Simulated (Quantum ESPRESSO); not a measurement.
# Bands by layer and vacuum level of monolayer T-NbTe2, part 7 of 7

How far below the vacuum do the levels of monolayer T-NbTe2 lie, and where along the normal do they sit? The plain 1×1 cell leaves out the charge-density wave that the real sheet forms. Spin–orbit coupling is left out of the bands unless a step names it.

Quantum ESPRESSO 7.5; DFT, PBEsol, plane waves, ultrasoft GBRV pseudopotentials, scalar-relativistic (the session's first sound run).

So far, work function, upper face (eV): step 5 (planar potential and vacuum level) 4.70; step 8 (LDA ultrasoft GBRV, potentials gbrv-LDA-1.5) 4.89.

### Step 10. Another try: self-consistent run

In this try the input is made faulty on purpose, to show what that does.

This step: DFT, PBEsol, plane waves, ultrasoft GBRV pseudopotentials, scalar-relativistic; changed: mixing_beta = 1.5 (Quantum ESPRESSO 7.5).

The input, scf.in:

```
&control
  calculation = 'scf'
  prefix = 'pes'
  outdir = './tmp'
  pseudo_dir = './pp'
  tprnfor = .true.
/
&system
  ibrav = 0
  nat = 3
  ntyp = 2
  ecutwfc = 40.0
  ecutrho = 200.0
  occupations = 'smearing'
  nbnd = 21
  smearing = 'fd'
  degauss = 0.00367
/
&electrons
  conv_thr = 1.8e-08
  mixing_beta = 1.5
  electron_maxstep = 100
  mixing_mode = 'plain'
  mixing_ndim = 1
/
ATOMIC_SPECIES
Te 127.6000 te_pbesol_v1.uspp.F.UPF
Nb 92.9064 nb_pbesol_v1.uspp.F.UPF
CELL_PARAMETERS angstrom
 3.720463970 0.000000000 0.000000000
 -1.860231990 3.222014810 0.000000000
 0.000000000 0.000000000 18.636577900
ATOMIC_POSITIONS crystal
Te 0.333333330 0.666666670 0.596074020
Nb 0.000000000 0.000000000 0.500000000
Te 0.666666670 0.333333330 0.403925980
K_POINTS automatic
12 12 1 0 0 0
```

The run is started by

```bash
OMP_NUM_THREADS=1 mpirun -n 4 pw.x -nk 4 -in scf.in > scf.out
```

What it wrote:

```text
[banner, memory and clock lines left out]
Program PWSCF v.7.5 starts

          URL

     Message from routine setup:
     using ibrav=0 with symmetry is DISCOURAGED, use correct ibrav instead

     G-vector sticks info

     bravais-lattice index     =            0
     lattice parameter (alat)  =       7.0307  a.u.
     unit-cell volume          =    1507.6044 (a.u.)^3
     number of atoms/cell      =            3
     number of atomic types    =            2
     number of electrons       =        25.00
     number of Kohn-Sham states=           21
     kinetic-energy cutoff     =      40.0000  Ry
     charge density cutoff     =     200.0000  Ry
     scf convergence threshold =      1.8E-08
     mixing beta               =       1.5000
     number of iterations used =            1  plain     mixing
     Exchange-correlation= SLA  PW   PSX  PSC
                           (   1   4  10   8   0   0   0)

     celldm(1)=   7.030658  celldm(2)=   0.000000  celldm(3)=   0.000000
     celldm(4)=   0.000000  celldm(5)=   0.000000  celldm(6)=   0.000000

     crystal axes: (cart. coord. in units of alat)
               a(1) = (   1.000000   0.000000   0.000000 )
               a(2) = (  -0.500000   0.866025   0.000000 )
               a(3) = (   0.000000   0.000000   5.009208 )

     reciprocal axes: (cart. coord. in units 2 pi/alat)
               b(1) = (  1.000000  0.577351 -0.000000 )
               b(2) = (  0.000000  1.154701  0.000000 )
               b(3) = (  0.000000 -0.000000  0.199632 )

     PseudoPot. # 1 for Te read from file:
     ./pp/te_pbesol_v1.uspp.F.UPF
     Pseudo is Ultrasoft + core correction, Zval =  6.0
     Generated by new atomic code, or converted to UPF format
     Using radial grid of  891 points,  5 beta functions with:
                l(1) =   0
                l(2) =   0
                l(3) =   1
[...]
Q(r) pseudized with  6 coefficients,  rinner =    1.800   1.800   1.800
                                                       1.800   1.800

     PseudoPot. # 2 for Nb read from file:
     ./pp/nb_pbesol_v1.uspp.F.UPF
     Pseudo is Ultrasoft + core correction, Zval = 13.0
     Generated by new atomic code, or converted to UPF format
     Using radial grid of  887 points,  6 beta functions with:
[...]
l(5) =   2
                l(6) =   2
     Q(r) pseudized with  6 coefficients,  rinner =    1.000   1.000   1.000
                                                       1.000   1.000

     atomic species   valence    mass     pseudopotential
     Te                6.00   127.60000     Te( 1.00)
     Nb               13.00    92.90640     Nb( 1.00)

     12 Sym. Ops., with inversion, found

   Cartesian axes

     site n.     atom                  positions (alat units)
         1        Te     tau(   1) = (  -0.0000000   0.5773500   2.9858588  )
         2        Nb     tau(   2) = (   0.0000000   0.0000000   2.5046040  )
         3        Te     tau(   3) = (   0.5000000   0.2886750   2.0233493  )

     number of k points=    19  Fermi-Dirac smearing, width (Ry)=  0.0037
                       cart. coord. in units 2pi/alat
        k(    1) = (   0.0000000   0.0000000   0.0000000), wk =   0.0138889
        k(    2) = (   0.0000000   0.0962251   0.0000000), wk =   0.0833333
        k(    3) = (   0.0000000   0.1924502   0.0000000), wk =   0.0833333
[...]
k(   18) = (   0.2500000   0.5292380   0.0000000), wk =   0.1666667
        k(   19) = (   0.3333333   0.5773505   0.0000000), wk =   0.0277778

     Dense  grid:    72027 G-vectors     FFT dimensions: (  32,  32, 160)

     Smooth grid:    51531 G-vectors     FFT dimensions: (  30,  30, 144)

     Initial potential from superposition of free atoms

     starting charge      24.9971, renormalised to      25.0000

     negative rho (up, down):  2.112E-03 0.000E+00
     Starting wfcs are   21 randomized atomic wfcs

     per-process dynamical memory:    57.6 Mb

     Self-consistent Calculation

     iteration #  1     ecut=    40.00 Ry     beta= 1.50
     Davidson diagonalization with overlap
     ethr =  1.00E-02,  avg # of iterations =  7.8

     Threshold (ethr) on eigenvalues was too large:
     Diagonalizing with lowered threshold

     Davidson diagonalization with overlap
     ethr =  9.33E-04,  avg # of iterations =  1.1

     negative rho (up, down):  2.326E-03 0.000E+00

     total energy              =    -170.79231040 Ry
     estimated scf accuracy    <       0.24310534 Ry

     iteration #  2     ecut=    40.00 Ry     beta= 1.50
     Davidson diagonalization with overlap
     ethr =  9.72E-04,  avg # of iterations =  3.9

     negative rho (up, down):  7.572E-03 0.000E+00

     total energy              =    -168.71208783 Ry
     estimated scf accuracy    <      17.96086327 Ry

     iteration #  3     ecut=    40.00 Ry     beta= 1.50
[...]
total energy              =    -170.57826014 Ry
     estimated scf accuracy    <       1.27316624 Ry

[...]
c_bands:  3 eigenvalues not converged
[...]
c_bands:  5 eigenvalues not converged
     c_bands:  4 eigenvalues not converged
[...]
ethr =  9.72E-04,  avg # of iterations = 48.8

     negative rho (up, down):  9.577E+00 0.000E+00

     total energy              =    -297.53972845 Ry
     estimated scf accuracy    <     681.02740976 Ry

     iteration # 26     ecut=    40.00 Ry     beta= 1.50
     Davidson diagonalization with overlap
     ethr =  9.72E-04,  avg # of iterations = 31.6

     negative rho (up, down):  5.778E+00 0.000E+00

     total energy              =     -87.74357897 Ry
     estimated scf accuracy    <     995.75346427 Ry

     iteration # 27     ecut=    40.00 Ry     beta= 1.50
     Davidson diagonalization with overlap
[...]
c_bands:  3 eigenvalues not converged
     c_bands:  3 eigenvalues not converged
```

Elapsed: 1.8 min, on 4 MPI ranks of Intel Xeon 6975P-C (Granite Rapids), shared host.

Residual by cycle:

cycle, log10 residual and a bar from the least value:
```
        1        0.5 
        3        1.2 ######
        6        3.8 #########################
        8        3.9 ##########################
       10        3.6 ########################
       12        4.3 #############################
       15        3.9 ##########################
       17        4.0 ##########################
       19        3.9 ##########################
       21        4.4 ##############################
       24        4.4 ##############################
       26        4.1 ############################
```

The run was cut off at its time limit.

After 26 cycles the residual stands at 13500.

The fault put into the input: mixing far too strong (mixing_beta = 1.5).

### Step 11. Summary of results

```json
{
 "work function": "4.70 eV"
}
```

What this shows: The Fermi level of monolayer T-NbTe2 lies 4.70 eV below the vacuum. The structure comes from a computed Materials Project entry, not from a measurement. This material forms a charge-density wave below an ordering temperature, which the 1×1 cell can't hold. The in-plane lattice is the parent's, not this functional's own. Small or evenly spaced maxima in the DOS and spectra can be ripples of the k-mesh. Spin–orbit coupling is left out, which matters for the heavy atoms here.

[Logs are printed without paths, hosts, clocks, repeated set-up lines and the standing remarks that a program may print on its own settings, such as how far it seeks lower states.]

[Hosts, paths, dates, database ids (printed as entryN), source tags and the programs' standing remarks are cut or masked in the printed files.]

[Maps of the electrostatic potential energy from the unnamed code leave out the sawtooth potential of an applied field or a dipole correction, so their vacuum need not be flat; work functions include it.]
